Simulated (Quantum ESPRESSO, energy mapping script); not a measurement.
# Spin model of FeClO from collinear orders (isotropic strain to volume × 0.97)

How strongly do the moments of FeClO couple under PBE+U (4.5 eV), QE, GBRV? The plan is to run several orders and fit a Heisenberg model.

Method: PBE with U = 4.5 eV on Fe d, ortho-atomic projectors; plane waves, U on orthogonalised atomic orbitals unless named otherwise, collinear spin, no spin–orbit coupling, in Quantum ESPRESSO 7.5.

The database entry behind the starting cell differs from later determinations by our own check (an axis about 3.3 % short against later determinations), so it need not match the best structure at ambient conditions.

## 1. Set-up

Symmetry: Pmmn, No. 59, orthorhombic system. The conventional cell has a = 3.267 Å, b = 3.712 Å, c = 7.573 Å, α = 90.00°, β = 90.00°, γ = 90.00°. Nearest to Fe lie 4 O at 1.86 to 2.13 Å and 2 Cl at 2.27 Å. Cl has 2 Fe at 2.27 Å nearest. Nearest to O lie 4 Fe at 1.86 to 2.13 Å. Farther neighbours and most contacts between anions are not listed.

Structure file:

```cif
data_structure
_symmetry_space_group_name_H-M 'P 1'
_symmetry_Int_Tables_number 1
_cell_length_a 3.2667
_cell_length_b 3.7121
_cell_length_c 7.5727
_cell_angle_alpha 90.000
_cell_angle_beta 90.000
_cell_angle_gamma 90.000
_cell_volume 91.83
loop_
_atom_site_label
_atom_site_type_symbol
_atom_site_fract_x
_atom_site_fract_y
_atom_site_fract_z
_atom_site_occupancy
Fe1 Fe 0.00000 0.50000 0.09700 1
Fe2 Fe 0.50000 0.00000 0.90300 1
Cl3 Cl 0.50000 0.50000 0.30500 1
Cl4 Cl 0.00000 0.00000 0.69500 1
O5 O 0.50000 0.50000 0.91700 1
O6 O 0.00000 0.00000 0.08300 1
```

This cell differs from the given one by: isotropic strain to volume × 0.97. Atoms follow the cell and are not relaxed.

The U corrects the self-interaction that lets semilocal functionals spread d and f electrons too far. Its value here is typed, not computed. These runs use Quantum ESPRESSO.

## 2. Order 1: parallel, cell A of 6 atoms

The parallel order is the zero of energy for this cell and mesh.

The potential files are GBRV's for PBE; pw.x takes the functional from them.

pw.in

```
&control
  calculation = 'scf'
  prefix = 'pw'
  outdir = './tmp/'
  pseudo_dir = './pseudo/'
  verbosity = 'low'
/
&system
  ibrav = 0
  nat = 6
  ntyp = 3
  ecutwfc = 45
  ecutrho = 360
  nbnd = 46
  occupations = 'smearing'
  smearing = 'fd'
  degauss = 0.00367493
  nspin = 2
  starting_magnetization(1) = 0.2500
/
&electrons
  conv_thr = 1.5e-08
  electron_maxstep = 120
  mixing_beta = 0.3
  mixing_mode = 'plain'
/
ATOMIC_SPECIES
  Fe 55.8450 Fe.upf
  Cl 35.4500 Cl.upf
  O 15.9990 O.upf
CELL_PARAMETERS angstrom
  3.26666439 0.00000000 0.00000000
  0.00000000 3.71211862 0.00000000
  0.00000000 0.00000000 7.57272199
ATOMIC_POSITIONS crystal
  Fe 0.00000000 0.50000000 0.09700000
  Fe 0.50000000 0.00000000 0.90300000
  Cl 0.50000000 0.50000000 0.30500000
  Cl 0.00000000 0.00000000 0.69500000
  O 0.50000000 0.50000000 0.91700000
  O 0.00000000 0.00000000 0.08300000
K_POINTS automatic
  6 5 3 0 0 0
HUBBARD {ortho-atomic}
U Fe-3d 4.5
```

Launch:

```console
OMP_NUM_THREADS=1 mpirun -n 4 pw.x -nk 4 -in pw.in > pw.out
```

Log:

```text
Program PWSCF v.7.5 starts
[...]
unit-cell volume          =     619.6907 (a.u.)^3
     number of atoms/cell      =            6
[...]
number of electrons       =        58.00
     number of Kohn-Sham states=           46
     kinetic-energy cutoff     =      45.0000  Ry
     charge density cutoff     =     360.0000  Ry
     scf convergence threshold =      1.5E-08
[...]
Exchange-correlation= SLA  PW   PBE  PBE
[...]
Hubbard projectors: ortho-atomic
     Hubbard parameters of DFT+U (Dudarev formulation) in eV:
[...]
atomic species   magnetization
[...]
8 Sym. Ops., with inversion, found ( 4 have fractional translation)
[...]
number of k points=    24  Fermi-Dirac smearing, width (Ry)=  0.0037
[...]
Number of occupied Hubbard levels =   10.0000
     Atomic wfc used for Hubbard projectors are orthogonalized
[...]
iteration #  1     ecut=    45.00 Ry     beta= 0.30
[...]
Number of occupied Hubbard levels =   10.6284
[...]
total energy              =    -631.34171209 Ry
     estimated scf accuracy    <       1.49313227 Ry
     total magnetization       =    10.00 Bohr mag/cell
     absolute magnetization    =    10.00 Bohr mag/cell
     iteration #  2     ecut=    45.00 Ry     beta= 0.30
[...]
total energy              =    -631.63217035 Ry
     estimated scf accuracy    <       0.13947331 Ry
     total magnetization       =     9.90 Bohr mag/cell
     absolute magnetization    =     9.90 Bohr mag/cell
     iteration #  3     ecut=    45.00 Ry     beta= 0.30
[...]
total energy              =    -631.65747742 Ry
     estimated scf accuracy    <       0.04217545 Ry
     total magnetization       =    10.00 Bohr mag/cell
     absolute magnetization    =    10.00 Bohr mag/cell
     iteration #  4     ecut=    45.00 Ry     beta= 0.30
[...]
total energy              =    -631.67015445 Ry
     estimated scf accuracy    <       0.01970815 Ry
     total magnetization       =    10.00 Bohr mag/cell
     absolute magnetization    =    10.00 Bohr mag/cell
     iteration #  5     ecut=    45.00 Ry     beta= 0.30
[...]
total energy              =    -631.67311687 Ry
     estimated scf accuracy    <       0.00250296 Ry
     total magnetization       =    10.00 Bohr mag/cell
     absolute magnetization    =    10.00 Bohr mag/cell
     iteration #  6     ecut=    45.00 Ry     beta= 0.30
[...]
total energy              =    -631.67362699 Ry
     estimated scf accuracy    <       0.00024475 Ry
     total magnetization       =    10.00 Bohr mag/cell
     absolute magnetization    =    10.01 Bohr mag/cell
     iteration #  7     ecut=    45.00 Ry     beta= 0.30
[...]
total energy              =    -631.67373289 Ry
     estimated scf accuracy    <       0.00011720 Ry
     total magnetization       =    10.00 Bohr mag/cell
     absolute magnetization    =    10.01 Bohr mag/cell
     iteration #  8     ecut=    45.00 Ry     beta= 0.30
[...]
total energy              =    -631.67375575 Ry
     estimated scf accuracy    <       0.00000801 Ry
     total magnetization       =    10.00 Bohr mag/cell
     absolute magnetization    =    10.01 Bohr mag/cell
     iteration #  9     ecut=    45.00 Ry     beta= 0.30
[...]
total energy              =    -631.67375928 Ry
     estimated scf accuracy    <       0.00000725 Ry
     total magnetization       =    10.00 Bohr mag/cell
     absolute magnetization    =    10.01 Bohr mag/cell
     iteration # 10     ecut=    45.00 Ry     beta= 0.30
[...]
total energy              =    -631.67376125 Ry
     estimated scf accuracy    <       0.00000085 Ry
     total magnetization       =    10.00 Bohr mag/cell
     absolute magnetization    =    10.01 Bohr mag/cell
     iteration # 11     ecut=    45.00 Ry     beta= 0.30
[...]
Magnetic moment per site  (integrated on atomic sphere of radius R)
     atom   1 (R=0.235)  charge= 12.6782  magn=  3.7864
     atom   2 (R=0.235)  charge= 12.6782  magn=  3.7864
     atom   3 (R=0.287)  charge=  4.9290  magn=  0.2255
     atom   4 (R=0.287)  charge=  4.9290  magn=  0.2255
     atom   5 (R=0.235)  charge=  5.2272  magn=  0.4020
     atom   6 (R=0.235)  charge=  5.2272  magn=  0.4020
     End of self-consistent calculation
     =================== HUBBARD OCCUPATIONS ===================
     ------------------------ ATOM    1 ------------------------
     Tr[ns(  1)] (up, down, total) =   4.97407  0.78854  5.76260
     Atomic magnetic moment for atom   1 =   4.18553
     SPIN  1
     eigenvalues:
       0.990  0.996  0.996  0.996  0.996
     eigenvectors (columns):
      -0.590  0.808  0.000 -0.000  0.000
       0.000  0.000 -0.000  1.000  0.000
       0.000  0.000 -0.000  0.000 -1.000
      -0.808 -0.590 -0.000  0.000 -0.000
      -0.000 -0.000  1.000  0.000 -0.000
     occupation matrix ns (before diag.):
       0.994 -0.000 -0.000 -0.003  0.000
      -0.000  0.996 -0.000  0.000  0.000
      -0.000 -0.000  0.996  0.000  0.000
      -0.003  0.000  0.000  0.992 -0.000
[...]
SPIN  2
     eigenvalues:
[...]
eigenvectors (columns):
[...]
occupation matrix ns (before diag.):
[...]
------------------------ ATOM    2 ------------------------
     Tr[ns(  2)] (up, down, total) =   4.97407  0.78854  5.76260
     Atomic magnetic moment for atom   2 =   4.18553
     SPIN  1
     eigenvalues:
[...]
eigenvectors (columns):
[...]
occupation matrix ns (before diag.):
[...]
SPIN  2
     eigenvalues:
[...]
eigenvectors (columns):
[...]
occupation matrix ns (before diag.):
       0.094 -0.000 -0.000  0.082  0.000
      -0.000  0.278 -0.000  0.000  0.000
      -0.000 -0.000  0.105  0.000  0.000
       0.082  0.000  0.000  0.212 -0.000
       0.000  0.000  0.000 -0.000  0.099
     Number of occupied Hubbard levels =   11.5252
 ------ SPIN UP ------------
          k = 0.0000 0.0000 0.0000 (  3129 PWs)   bands (ev):
   -84.9462 -84.9382 -50.9693 -50.9495 -50.9380 -50.9123 -50.8690 -50.8327
   -12.9147 -11.9609  -8.2570  -8.2267  -1.4697  -1.3542  -1.1703  -1.1472
    -0.9684  -0.6774  -0.2648   0.0482   0.0553   1.2182   1.5372   2.8073
     3.1868   3.2832   3.3816   4.1084   4.8981   5.3872   5.4102   5.5492
     5.8172   6.2861  12.0276  14.5380  14.7265  14.9748  16.1350  17.2804
    18.0385  18.3515  18.4421  19.1829  19.3223  19.7090
          k = 0.0000 0.0000 0.1438 (  3174 PWs)   bands (ev):
   -84.9462 -84.9382 -50.9693 -50.9496 -50.9381 -50.9124 -50.8690 -50.8327
   -12.9140 -11.9614  -8.3719  -8.1084  -1.5001  -1.3532  -1.1702  -1.1080
    -0.9704  -0.6774  -0.2667   0.0551   0.0620   1.1290   1.5448   2.8195
     3.1406   3.1775   3.6882   4.2976   4.8895   5.0118   5.3599   5.6054
     5.7279   6.3780  12.5470  14.3578  14.7560  14.8307  15.6644  17.1359
    17.9052  18.1026  19.0163  19.0387  19.8670  19.9190
          k = 0.0000 0.1760 0.0000 (  3169 PWs)   bands (ev):
[...]
18.2826  18.7003  18.9063  19.2256  19.3793  20.5035
          k = 0.0000 0.1760 0.1438 (  3167 PWs)   bands (ev):
[...]
17.9037  18.3901  18.7739  19.4513  19.7229  20.5495
          k = 0.0000 0.3520 0.0000 (  3175 PWs)   bands (ev):
[...]
18.4354  18.5139  19.5793  19.7527  20.4290  20.6838
          k = 0.0000 0.3520 0.1438 (  3166 PWs)   bands (ev):
[...]
18.4657  18.7183  18.8065  19.1230  20.4592  20.4944
          k = 0.1667 0.0000 0.0000 (  3183 PWs)   bands (ev):
[...]
17.7373  18.0724  18.1559  19.2596  19.6633  20.1792
          k = 0.1667 0.0000 0.1438 (  3174 PWs)   bands (ev):
[...]
17.6911  18.1618  18.2654  18.7045  19.0154  20.3623
          k = 0.1667 0.1760 0.0000 (  3160 PWs)   bands (ev):
[...]
17.4041  18.3646  18.6135  19.1642  19.4819  19.6042
          k = 0.1667 0.1760 0.1438 (  3165 PWs)   bands (ev):
[...]
17.3935  17.9642  18.5277  18.7172  19.3532  19.6394
[...]
[... cut ...]
[...]
k =-0.5000 0.1760 0.1438 (  3160 PWs)   bands (ev):
[...]
k =-0.5000 0.3520 0.0000 (  3132 PWs)   bands (ev):
[...]
k =-0.5000 0.3520 0.1438 (  3132 PWs)   bands (ev):
[...]
------ SPIN DOWN ----------
[...]
k = 0.3333 0.0000 0.1438 (  3175 PWs)   bands (ev):
[...]
k = 0.3333 0.1760 0.0000 (  3159 PWs)   bands (ev):
[...]
k = 0.3333 0.1760 0.1438 (  3162 PWs)   bands (ev):
[...]
k = 0.3333 0.3520 0.0000 (  3148 PWs)   bands (ev):
[...]
k = 0.3333 0.3520 0.1438 (  3144 PWs)   bands (ev):
[...]
k =-0.5000 0.0000 0.0000 (  3166 PWs)   bands (ev):
[...]
k =-0.5000 0.0000 0.1438 (  3164 PWs)   bands (ev):
[...]
18.3813  18.3813  19.3818  19.3818  20.0640  20.0640
          k =-0.5000 0.1760 0.0000 (  3178 PWs)   bands (ev):
[...]
18.5338  18.5338  19.2511  19.2511  20.7912  20.7912
          k =-0.5000 0.1760 0.1438 (  3160 PWs)   bands (ev):
[...]
18.3537  18.3537  18.9327  18.9327  20.8106  20.8106
          k =-0.5000 0.3520 0.0000 (  3132 PWs)   bands (ev):
[...]
18.4410  18.4410  20.0892  20.0892  21.3875  21.3875
          k =-0.5000 0.3520 0.1438 (  3132 PWs)   bands (ev):
   -79.7055 -79.7055 -45.8813 -45.8813 -45.8665 -45.8665 -45.7314 -45.7314
   -10.8798 -10.8798  -7.2983  -7.2983   0.1555   0.1555   2.1035   2.1035
     2.4399   2.4399   3.0228   3.0228   3.9401   3.9401   5.1839   5.1839
     8.6579   8.6579   8.7456   8.7456   9.2566   9.2566   9.6676   9.6676
    10.8083  10.8083  15.1806  15.1806  16.1409  16.1409  17.4052  17.4052
    18.5742  18.5742  20.4641  20.4641  21.3600  21.3600
     the Fermi energy is     7.2850 ev
!    total energy              =    -631.67376158 Ry
     estimated scf accuracy    <       0.00000001 Ry
     smearing contrib. (-TS)   =      -0.00000297 Ry
     internal energy E=F+TS    =    -631.67375861 Ry
     The total energy is F=E-TS. E is the sum of the following terms:
     one-electron contribution =    -692.54673936 Ry
     hartree contribution      =     366.24955319 Ry
     xc contribution           =     -92.36255973 Ry
     ewald contribution        =    -213.22859039 Ry
     Hubbard energy            =       0.21457769 Ry
     total magnetization       =    10.00 Bohr mag/cell
     absolute magnetization    =    10.01 Bohr mag/cell
     convergence has been achieved in  11 iterations
=------------------------------------------------------------------------------=
   JOB DONE.
=------------------------------------------------------------------------------=
```

Run time: 43 s. Hardware: 4 MPI ranks of Arm Neoverse V1, shared host; peak memory 0.83 GiB; 2.8 min of CPU time.

Spin moment in the sphere by atom:

```csv
atom,spin moment in the sphere (μB)
Fe1,3.79
Fe2,3.79
Cl3,0.23
Cl4,0.23
O5,0.40
O6,0.40
```

The run ends ferromagnetic.

## 3. Order 2: compensated +−, cell A of 6 atoms

This order reverses 4 of the 4 neighbours at 2.88 Å and 0 of the 2 neighbours at 3.27 Å, counted for an average magnetic atom.

Edit pw.in of step 2 so:

```diff
@@ -10,6 +10,6 @@
   nat = 6
-  ntyp = 3
+  ntyp = 4
   ecutwfc = 45
   ecutrho = 360
-  nbnd = 46
+  nbnd = 41
   occupations = 'smearing'
@@ -19,2 +19,3 @@
   starting_magnetization(1) = 0.2500
+  starting_magnetization(2) = -0.2500
 /
@@ -27,3 +28,4 @@
 ATOMIC_SPECIES
-  Fe 55.8450 Fe.upf
+  Fe1 55.8450 Fe.upf
+  Fe2 55.8450 Fe.upf
   Cl 35.4500 Cl.upf
@@ -35,4 +37,4 @@
 ATOMIC_POSITIONS crystal
-  Fe 0.00000000 0.50000000 0.09700000
-  Fe 0.50000000 0.00000000 0.90300000
+  Fe1 0.00000000 0.50000000 0.09700000
+  Fe2 0.50000000 0.00000000 0.90300000
   Cl 0.50000000 0.50000000 0.30500000
@@ -44,2 +46,3 @@
 HUBBARD {ortho-atomic}
-U Fe-3d 4.5
+U Fe1-3d 4.5
+U Fe2-3d 4.5
```

Log:

```text
[banner, memory and clock lines left out]
Program PWSCF v.7.5 starts
[...]
unit-cell volume          =     619.6907 (a.u.)^3
     number of atoms/cell      =            6
[...]
number of electrons       =        58.00
     number of Kohn-Sham states=           41
     kinetic-energy cutoff     =      45.0000  Ry
     charge density cutoff     =     360.0000  Ry
     scf convergence threshold =      1.5E-08
[...]
Exchange-correlation= SLA  PW   PBE  PBE
[...]
Hubbard projectors: ortho-atomic
     Hubbard parameters of DFT+U (Dudarev formulation) in eV:
[...]
atomic species   magnetization
[...]
4 Sym. Ops. (no inversion) found
[...]
number of k points=    24  Fermi-Dirac smearing, width (Ry)=  0.0037
[...]
Number of occupied Hubbard levels =   10.0000
     Atomic wfc used for Hubbard projectors are orthogonalized
[...]
iteration #  1     ecut=    45.00 Ry     beta= 0.30
[...]
Number of occupied Hubbard levels =   10.6286
[...]
total energy              =    -631.34604201 Ry
     estimated scf accuracy    <       1.48109748 Ry
     total magnetization       =    -0.00 Bohr mag/cell
     absolute magnetization    =     9.56 Bohr mag/cell
     iteration #  2     ecut=    45.00 Ry     beta= 0.30
[...]
total energy              =    -631.63417331 Ry
     estimated scf accuracy    <       0.15924805 Ry
     total magnetization       =     0.00 Bohr mag/cell
     absolute magnetization    =     8.97 Bohr mag/cell
     iteration #  3     ecut=    45.00 Ry     beta= 0.30
[...]
total energy              =    -631.66134902 Ry
     estimated scf accuracy    <       0.03993623 Ry
     total magnetization       =    -0.00 Bohr mag/cell
     absolute magnetization    =     9.17 Bohr mag/cell
[...]
total energy              =    -631.67452290 Ry
[...]
iteration # 11     ecut=    45.00 Ry     beta= 0.30
[...]
total energy              =    -631.67452323 Ry
     estimated scf accuracy    <       0.00000007 Ry
     total magnetization       =     0.00 Bohr mag/cell
     absolute magnetization    =     9.16 Bohr mag/cell
     iteration # 12     ecut=    45.00 Ry     beta= 0.30
[...]
Magnetic moment per site  (integrated on atomic sphere of radius R)
     atom   1 (R=0.235)  charge= 12.6782  magn=  3.7708
     atom   2 (R=0.235)  charge= 12.6788  magn= -3.7711
[...]
-0.584 -0.000  0.000  0.000 -0.812
       0.000 -0.000  1.000 -0.000  0.000
[...]
occupation matrix ns (before diag.):
[...]
SPIN  2
     eigenvalues:
[...]
eigenvectors (columns):
[...]
occupation matrix ns (before diag.):
[...]
------------------------ ATOM    2 ------------------------
     Tr[ns(  2)] (up, down, total) =   0.79371  4.96842  5.76213
     Atomic magnetic moment for atom   2 =  -4.17471
     SPIN  1
     eigenvalues:
[...]
eigenvectors (columns):
[...]
occupation matrix ns (before diag.):
[...]
SPIN  2
     eigenvalues:
[...]
eigenvectors (columns):
[...]
occupation matrix ns (before diag.):
[...]
-0.003  0.000  0.000  0.992 -0.000
       0.000  0.000  0.000 -0.000  0.994
     Number of occupied Hubbard levels =   11.5243
 ------ SPIN UP ------------
          k = 0.0000 0.0000 0.0000 (  3129 PWs)   bands (ev):
   -84.9420 -79.7279 -50.9475 -50.9215 -50.8668 -45.8985 -45.8694 -45.7591
   -12.5839 -11.4504  -8.2084  -7.8262  -1.1765  -1.1190  -0.7509  -0.3323
     0.3231   1.5038   2.2622   2.5347   3.4464   3.5690   3.7601   3.9355
[...]
18.2017
          k = 0.0000 0.0000 0.1438 (  3174 PWs)   bands (ev):
[...]
18.2957
          k = 0.0000 0.1760 0.0000 (  3169 PWs)   bands (ev):
[...]
18.4662
[...]
[... cut ...]
[...]
k =-0.5000 0.0000 0.0000 (  3166 PWs)   bands (ev):
[...]
k =-0.5000 0.0000 0.1438 (  3164 PWs)   bands (ev):
[...]
k =-0.5000 0.1760 0.0000 (  3178 PWs)   bands (ev):
[...]
------ SPIN DOWN ----------
[...]
k = 0.3333 0.3520 0.0000 (  3148 PWs)   bands (ev):
[...]
k = 0.3333 0.3520 0.1438 (  3144 PWs)   bands (ev):
[...]
k =-0.5000 0.3520 0.0000 (  3132 PWs)   bands (ev):
[...]
18.0168
          k =-0.5000 0.3520 0.1438 (  3132 PWs)   bands (ev):
[...]
4.3145   4.9450   5.0033   5.4451   6.7745   8.7361   9.0138   9.1852
     9.2355  10.7271  14.9226  15.0159  15.4720  16.0093  17.0145  17.1398
    17.8717
     the Fermi energy is     7.4664 ev
!    total energy              =    -631.67452335 Ry
     estimated scf accuracy    <       0.00000001 Ry
     smearing contrib. (-TS)   =      -0.00000013 Ry
     internal energy E=F+TS    =    -631.67452322 Ry
     The total energy is F=E-TS. E is the sum of the following terms:
     one-electron contribution =    -692.51996967 Ry
     hartree contribution      =     366.19270553 Ry
     xc contribution           =     -92.33640157 Ry
     ewald contribution        =    -213.22859039 Ry
     Hubbard energy            =       0.21773287 Ry
     total magnetization       =    -0.00 Bohr mag/cell
     absolute magnetization    =     9.16 Bohr mag/cell
     convergence has been achieved in  12 iterations
```

Elapsed: 45 s, on 4 MPI ranks; peak memory 0.82 GiB.

Spin moment in the sphere by atom:

```
atom  spin moment in the sphere (μB)
 Fe1                            3.77
 Fe2                           -3.77
 Cl3                            0.20
 Cl4                           -0.20
  O5                           -0.05
  O6                            0.05
```

The run ends antiferromagnetic, 5.19 meV a magnetic atom below the parallel order of its cell.

## 4. Order 3: parallel, cell B of 12 atoms

A new cell needs its own zero of energy.

pw.in

```
&control
  calculation = 'scf'
  prefix = 'pw'
  outdir = './tmp/'
  pseudo_dir = './pseudo/'
  verbosity = 'low'
/
&system
  ibrav = 0
  nat = 12
  ntyp = 3
  ecutwfc = 45
  ecutrho = 360
  nbnd = 87
  occupations = 'smearing'
  smearing = 'fd'
  degauss = 0.00367493
  nspin = 2
  starting_magnetization(1) = 0.2500
/
&electrons
  conv_thr = 3.0e-08
  electron_maxstep = 120
  mixing_beta = 0.3
  mixing_mode = 'plain'
/
ATOMIC_SPECIES
  Fe 55.8450 Fe.upf
  Cl 35.4500 Cl.upf
  O 15.9990 O.upf
CELL_PARAMETERS angstrom
  -3.26666439 3.71211862 0.00000000
  -3.26666439 -3.71211862 0.00000000
  3.26666439 0.00000000 7.57272199
ATOMIC_POSITIONS crystal
  Fe 0.79850000 0.29850000 0.09700000
  Fe 0.29850000 0.79850000 0.09700000
  Fe 0.70150000 0.70150000 0.90300000
  Fe 0.20150000 0.20150000 0.90300000
  Cl 0.65250000 0.15250000 0.30500000
  Cl 0.15250000 0.65250000 0.30500000
  Cl 0.84750000 0.84750000 0.69500000
  Cl 0.34750000 0.34750000 0.69500000
  O 0.95850000 0.45850000 0.91700000
  O 0.45850000 0.95850000 0.91700000
  O 0.54150000 0.54150000 0.08300000
  O 0.04150000 0.04150000 0.08300000
K_POINTS automatic
  4 4 4 0 0 0
HUBBARD {ortho-atomic}
U Fe-3d 4.5
```

Log:

```text
[banner, memory and clock lines left out]
Program PWSCF v.7.5 starts
[...]
unit-cell volume          =    1239.3814 (a.u.)^3
     number of atoms/cell      =           12
[...]
number of electrons       =       116.00
     number of Kohn-Sham states=           87
     kinetic-energy cutoff     =      45.0000  Ry
     charge density cutoff     =     360.0000  Ry
[...]
The total energy is F=E-TS. E is the sum of the following terms:
     one-electron contribution =   -1385.09195563 Ry
     hartree contribution      =     732.49724079 Ry
     xc contribution           =    -184.72479098 Ry
     ewald contribution        =    -426.45718078 Ry
     Hubbard energy            =       0.42913667 Ry
     total magnetization       =    20.00 Bohr mag/cell
     absolute magnetization    =    20.02 Bohr mag/cell
     convergence has been achieved in  12 iterations
[key lines of the parts left out:]
!    total energy              =   -1263.34755614 Ry
the Fermi energy is     7.2969 ev
```

Elapsed: 3 min, on 4 MPI ranks; peak memory 1.4 GiB; 12 min of CPU time.

The run ends ferromagnetic. For each magnetic atom its energy differs from the parallel run of the first cell by -0.11 meV, an error that one common reference would have brought in.

[end of part 1 of 2]

[Logs and program files are shortened in this print: banners, set-up blocks, solver, clock and traceback lines can be left out without a mark of their own.]

[Logs are printed without paths, hosts, clocks, repeated set-up lines and the standing remarks that a program may print on its own settings, such as how far it seeks lower states.]

[Hosts, paths, dates, database ids (printed as entryN), source tags and the programs' standing remarks are cut or masked in the printed files.]

[Where a cell is said to come from a database of computed structures, the database is the Materials Project.]
